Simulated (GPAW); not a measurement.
**AgBr: optical spectrum from first principles**

Wanted: where AgBr starts to absorb, how strongly, and its refractive index. The cell comes from an older database entry, whose edges can differ from later determinations, mostly by under a per cent.

Main program and level: GPAW 26.7.0; DFT, PBE, plane-wave PAW (GPAW data sets), scalar-relativistic, RPA, optical limit.

The database entry behind the starting cell differs from later determinations by our own check (about 0.6 % short of the room-temperature cell), so it need not match the best structure at ambient conditions.

### 1. Starting point

It takes space group Fm-3m (No. 225, cubic). Conventional cell: a = 5.740 Å, b = 5.740 Å, c = 5.740 Å, α = 90.00°, β = 90.00°, γ = 90.00°. Nearest to Ag lie 6 Br at 2.87 Å. Nearest to Br lie 6 Ag at 2.87 Å. Farther neighbours and most contacts between anions are not listed.

Coordinates:

```cif
data_structure
_symmetry_space_group_name_H-M 'Fm-3m'
_symmetry_Int_Tables_number 225
_cell_length_a 5.7403
_cell_length_b 5.7403
_cell_length_c 5.7403
_cell_angle_alpha 90.000
_cell_angle_beta 90.000
_cell_angle_gamma 90.000
_cell_volume 189.15
loop_
_atom_site_label
_atom_site_type_symbol
_atom_site_symmetry_multiplicity
_atom_site_Wyckoff_symbol
_atom_site_fract_x
_atom_site_fract_y
_atom_site_fract_z
_atom_site_occupancy
Ag1 Ag 4 a 0.00000 0.00000 0.00000 1
Br1 Br 4 b 0.50000 0.00000 0.00000 1
```

### 2. Bands for the response

At the fixed density, many empty bands are solved on the mesh of the response, since the spectrum sums over them.

This step: DFT, PBE, plane-wave PAW (GPAW data sets), scalar-relativistic, bands at fixed density (GPAW 26.7.0).

File nscf.py:

```python
from ase.dft.bandgap import bandgap
from gpaw import GPAW, FermiDirac

calc = GPAW('gs.gpw').fixed_density(kpts={'size': (10, 10, 10), 'gamma': True}, nbands=32, convergence={'bands': 26},
                                    occupations=FermiDirac(0.001), txt='nscf.txt')
print('gap (eV)', bandgap(calc, output=None)[0])
print('direct gap (eV)', bandgap(calc, direct=True, output=None)[0])
calc.write('full.gpw', mode='all')
```

Started as:

```bash
> OMP_NUM_THREADS=1 python nscf.py
```

Numbers of over 12 decimals in the logs are rounded to 6 here.

Log:

```text
Diagonalizing LCAO Hamiltonian
Converting LCAO to pw mode
convergence criteria:
- Maximum integral of absolute [eigenst]ate change: 4e-08 eV^2 / valence electron
maximum number of iterations: 150

SCF iterations
|iter     |      energy | eigst |  dens |
|iter:   1||             | +2.56 |       |
|iter:   2||             | +0.66 |       |
|iter:   3||             | -1.49 |       |
|iter:   4||             | -3.12 |       |
|iter:   5||             | -4.86 |       |
|iter:   6||             | -6.13 |       |
|iter:   7||             | -7.40c|       |
SCF steps: 7
  __  _  _
 | _ |_)|_||  |
 |__||  | ||/\| - 26.7.0

Versions:
  Python: 3.12.14
  ASE:    3.29.0
  Numpy:  2.5.5
  Scipy:  1.18.1
  Libxc:  7.0.0

Input parameters:
  mode=PW(ecut=450.000000),
  convergence={'bands': 26},
  gpts=array([20, 20, 20]),
  kpts=MonkhorstPack(size=(10, 10, 10), gamma=True),
  maxiter=150,
  nbands=32,
  occupations=Occupations(name='fermi-dirac', width=0.001, fixmagmom=False),
  parallel={},
  xc=XC(name='PBE')

--- standard output ---
gap (eV) 0.654655
direct gap (eV) 2.614624
```

The job ended after 14 s (1 thread of Arm Neoverse V2, shared host; peak memory 0.17 GiB).

Numbers from this step:

```
gap on the k-mesh      : 0.6547 eV
direct gap on the mesh : 2.615 eV
```

### 3. Dielectric function, RPA

Local fields let the induced charge screen the field inside the cell, which as a rule lowers ε, most along directions where the density is uneven.

This step: DFT, PBE, plane-wave PAW (GPAW data sets), scalar-relativistic, RPA, optical limit (GPAW 26.7.0).

File df.py:

```python
from gpaw.response.df import DielectricFunction

df = DielectricFunction('full.gpw', frequencies={'type': 'nonlinear', 'domega0': 0.03, 'omega2': 8},
                        ecut=50,
                        eta=0.2,
                        nbands=26,
                        txt='df.txt')
for direction in ['x']:
    df.get_dielectric_function(xc='RPA', direction=direction, filename=f'df_{direction}.csv')
```

Started as:

```bash
> OMP_NUM_THREADS=1 python df.py
```

Log:

```text
Using integrator: PointIntegrator
NonLinearFrequencyDescriptor(from 0.000 to 80.325 eV, 520 points)
Nonperiodic BCs:  [False False False]
Using integrator: PointIntegrator
NonLinearFrequencyDescriptor(from 0.000 to 80.325 eV, 520 points)
Nonperiodic BCs:  [False False False]

Calculating chi0 body with:
    Ground state adapter containing:
    Number of spins: 1
    Number of kpoints: 1000
    Number of irreducible kpoints: 47
    Number of completely occupied states: 12
    Number of partially occupied states: 12

    Linear response parametrization:
    q_c: [0.0, 0.0, 0.0]
    Number of frequency points: 520
    Planewave cutoff: 50.0
    Number of bands: 26
    Number of planewaves: 27
    Broadening (eta): 0.2

Integrating chi0 body.

Symmetries of q_c:
    Direct symmetries (Uq -> q): 48
    Indirect symmetries (TUq -> q): 0
In total 48 allowed symmetries.

47 groups of equivalent kpoints. 95.3% reduction.

Integral kind: spectral function

Calculating chi0 optical extensions with:
    Ground state adapter containing:
    Number of spins: 1
    Number of kpoints: 1000
    Number of irreducible kpoints: 47
    Number of completely occupied states: 12
    Number of partially occupied states: 12

    Linear response parametrization:
    Number of frequency points: 520
    Planewave cutoff: 50.0
    Number of bands: 26
    Number of planewaves: 27
    Broadening (eta): 0.2
Integrating chi0 head and wings.

Symmetries of q_c:
    Direct symmetries (Uq -> q): 48
    Indirect symmetries (TUq -> q): 0
In total 48 allowed symmetries.

47 groups of equivalent kpoints. 95.3% reduction.

Integral kind: spectral function wings
```

Run time: 4.4 s. Hardware: 1 thread; peak memory 0.24 GiB.

Numbers from this step:

| Property | Result |
| --- | --- |
| electronic dielectric constant ε∞, mean over x, y and z (by symmetry where fewer were run) | 5.707 |
| main peak of Im epsilon, first axis | 4.408 eV |

Some rows of df_x.csv (energy; Re and Im without local fields; Re and Im with them):

```text
0.000000, 6.124924, 0.000000, 5.707292, 0.000000
0.460735, 6.168292, 0.038529, 5.748545, 0.036674
0.943989, 6.314822, 0.086144, 5.888144, 0.082202
1.451455, 6.612805, 0.158156, 6.173078, 0.151702
1.984998, 7.186489, 0.307255, 6.725550, 0.297777
2.546682, 8.352825, 1.001184, 7.859701, 0.992527
3.138794, 8.798054, 2.406410, 8.207879, 2.405467
3.763875, 9.679418, 5.281629, 8.842251, 5.160872
4.424758, 5.199051, 10.257045, 4.648878, 9.623532
5.124608, 0.758065, 6.080124, 0.327712, 5.748241
5.866977, 1.378050, 4.586462, 0.844960, 4.134892
6.655862, 1.303319, 3.537010, 0.825716, 3.060475
7.495775, 1.950199, 4.650645, 1.581092, 3.788894
8.391833, 0.497423, 4.319105, 0.392128, 3.428415
9.349861, 0.441589, 3.707219, 0.619570, 2.719937
10.376517, -0.467891, 3.463790, 0.082150, 2.798499
11.479449, -0.913140, 2.495624, -0.203064, 2.125747
12.667487, -0.855489, 1.334275, -0.430511, 1.500042
13.950874, -0.263254, 0.961182, -0.131605, 0.968854
15.341572, 0.068564, 0.991156, 0.236992, 0.848283
16.853625, 0.118310, 0.836721, 0.290397, 0.698212
18.503643, 0.167738, 0.865947, 0.482491, 0.613127
```

Values under the direct gap are tails of Lorentzian lines. The Im ε, E ∥ x by photon energy; read off at these points:

```csv
photon energy (eV),"Im ε, E ∥ x"
0.00,0
0.50,0.0400
1.00,0.0884
1.50,0.161
2.00,0.305
2.50,0.870
3.00,2.33
3.50,4.14
4.00,7.36
4.42,9.62
4.50,9.31
5.00,6.74
5.50,4.67
6.00,3.92
6.50,3.50
7.00,3.04
7.50,3.79
7.85,3.92
8.00,3.75
8.50,3.28
9.00,2.79
9.50,2.85
10.00,2.76
10.50,2.74
11.00,2.21
11.50,2.11
12.00,1.94
12.50,1.68
13.00,1.33
13.50,1.04
14.00,0.932
14.50,0.889
15.00,0.877
15.50,0.868
16.00,0.819
16.50,0.746
17.00,0.660
17.50,0.673
18.00,0.728
18.50,0.613
19.00,0.680
```

Table of Re ε, E ∥ x by photon energy:

```csv
photon energy (eV),"Re ε, E ∥ x"
0.0,5.71
0.5,5.76
1.0,5.91
1.5,6.21
2.0,6.75
2.5,7.76
3.0,8.01
3.5,8.72
4.0,8.28
4.5,3.76
5.0,0.128
5.5,0.933
6.0,1.01
6.5,0.517
7.0,1.46
7.5,1.57
8.0,0.636
8.5,0.330
9.0,0.318
9.5,0.571
10.0,0.247
10.5,-0.112
11.0,-0.0284
11.5,-0.211
12.0,-0.137
12.5,-0.463
13.0,-0.376
13.5,-0.129
14.0,-0.113
14.5,0.150
15.0,0.221
15.5,0.266
16.0,0.220
16.5,0.311
17.0,0.332
17.5,0.440
18.0,0.431
18.5,0.481
19.0,0.531
```

Table of reflectivity at normal incidence, E ∥ x by photon energy; read off at these points:

```csv
photon energy (eV),"reflectivity at normal incidence, E ∥ x (%)"
0.00,16.8
0.50,16.9
1.00,17.4
1.50,18.3
2.00,19.8
2.50,22.4
3.00,24.1
3.50,27.5
4.00,32.0
4.50,35.5
4.84,36.8
5.00,35.2
5.50,26.1
6.00,22.7
6.50,22.9
7.00,16.9
7.50,20.5
8.00,23.4
8.50,23.0
9.00,20.7
9.50,19.4
10.00,21.1
10.50,24.0
10.59,24.6
11.00,21.2
11.50,23.0
12.00,21.5
12.50,26.3
12.59,26.5
13.00,25.4
13.50,20.4
14.00,20.3
14.50,13.5
15.00,11.9
15.50,10.9
16.00,11.7
16.50,9.44
17.00,8.61
17.50,6.71
18.00,7.21
18.50,5.69
19.00,5.46
```

Table of refractive index n and extinction k by photon energy:

```csv
photon energy (eV),n,k
0.0,2.39,0
0.5,2.40,0.00833
1.0,2.43,0.0182
1.5,2.49,0.0322
2.0,2.60,0.0586
2.5,2.79,0.156
3.0,2.86,0.408
3.5,3.03,0.684
4.0,3.11,1.18
4.5,2.63,1.77
5.0,1.85,1.82
5.5,1.69,1.38
6.0,1.59,1.23
6.5,1.42,1.23
7.0,1.56,0.978
7.5,1.69,1.13
8.0,1.49,1.26
8.5,1.35,1.22
9.0,1.25,1.12
9.5,1.32,1.08
10.0,1.23,1.12
10.5,1.15,1.19
11.0,1.05,1.06
11.5,0.978,1.08
12.0,0.951,1.02
12.5,0.801,1.05
13.0,0.709,0.937
13.5,0.677,0.766
14.0,0.643,0.725
14.5,0.725,0.613
15.0,0.750,0.584
15.5,0.766,0.567
16.0,0.731,0.560
16.5,0.748,0.499
17.0,0.732,0.451
17.5,0.789,0.427
18.0,0.799,0.456
18.5,0.794,0.386
19.0,0.835,0.407
```

Values under the direct gap are tails of Lorentzian lines. Table of Im ε, E ∥ x by photon energy; read off at these points:

```csv
photon energy (eV),without local fields,with local fields
0.00,0,0
0.50,0.0420,0.0400
1.00,0.0926,0.0884
1.50,0.167,0.161
2.00,0.314,0.305
2.50,0.879,0.870
3.00,2.33,2.33
3.50,4.16,4.14
4.00,7.67,7.36
4.42,10.3,9.62
4.50,9.90,9.31
5.00,7.08,6.74
5.50,5.03,4.67
6.00,4.41,3.92
6.50,3.98,3.50
7.00,3.69,3.04
7.50,4.66,3.79
7.85,4.82,3.92
8.00,4.63,3.75
8.50,4.20,3.28
9.00,3.67,2.79
9.50,3.78,2.85
10.00,3.57,2.76
10.50,3.33,2.74
11.00,2.87,2.21
11.50,2.47,2.11
12.00,2.17,1.94
12.50,1.50,1.68
13.00,1.16,1.33
13.50,1.02,1.04
14.00,0.937,0.932
14.50,0.974,0.889
15.00,1.01,0.877
15.50,1.01,0.868
16.00,0.909,0.819
16.50,0.926,0.746
17.00,0.820,0.660
17.50,0.912,0.673
18.00,0.909,0.728
18.50,0.865,0.613
19.00,0.798,0.680
```

From ε follow the optical constants at some laser and lamp lines:

```csv
wavelength (nm),n,k,R (%),1/α
1550,2.42,0.014,17.2,8.8 µm
1064,2.45,0.022,17.6,3.8 µm
800,2.50,0.034,18.4,1.9 µm
450,2.88,0.295,23.9,121 nm
365,3.03,0.593,27.0,49 nm
248,1.85,1.819,35.2,11 nm
193,1.48,1.289,24.2,12 nm
```

Below the direct gap, k and the depth come from the tails of the Lorentzian lines, not from transitions.

Rows near the edge hang on the gap, which this functional as a rule makes too small, and phonon-assisted absorption is left out.

### 4. Summary of results

| Item | Value |
| --- | --- |
| electronic dielectric constant ε∞, mean over x, y and z (by symmetry where fewer were run) (RPA) | 5.71 |
| main peak of Im epsilon, first axis | 4.41 eV |

At this level (PBE, RPA) AgBr has ε∞ = 5.71 and n = 2.42 at 1550 nm, and Im ε peaks at 4.4 eV. On the mesh the gap is 0.65 eV and the least direct gap 2.61 eV, so on this mesh the band edges lie at different points. Local fields change the static value along x from 6.12 to 5.71 (-7 %). Distinct maxima of Im ε, read by a parabola through the highest points, lie at 4.41 eV (9.6) and 7.85 eV (3.9). Excitons and phonon-assisted transitions are missing; PBE gaps are as a rule too small, which pulls the onset down and ε∞ up. The sum runs over mesh points, so small or evenly spaced maxima can still be ripples of the mesh. The curves end at 19 eV, about where the summed bands run out. In this version of GPAW the matrix elements of the optical limit are incomplete, which can lower ε − 1 by up to a tenth where first-row anions or d states rule, and shift it by more in d metals.

[Machine, clock and banner lines and Python warnings are left out of the logs.]

[Logs are printed without paths, hosts, clocks, repeated set-up lines and the standing remarks that a program may print on its own settings, such as how far it seeks lower states.]

[Hosts, paths, dates, database ids (printed as entryN), source tags and the programs' standing remarks are cut or masked in the printed files.]
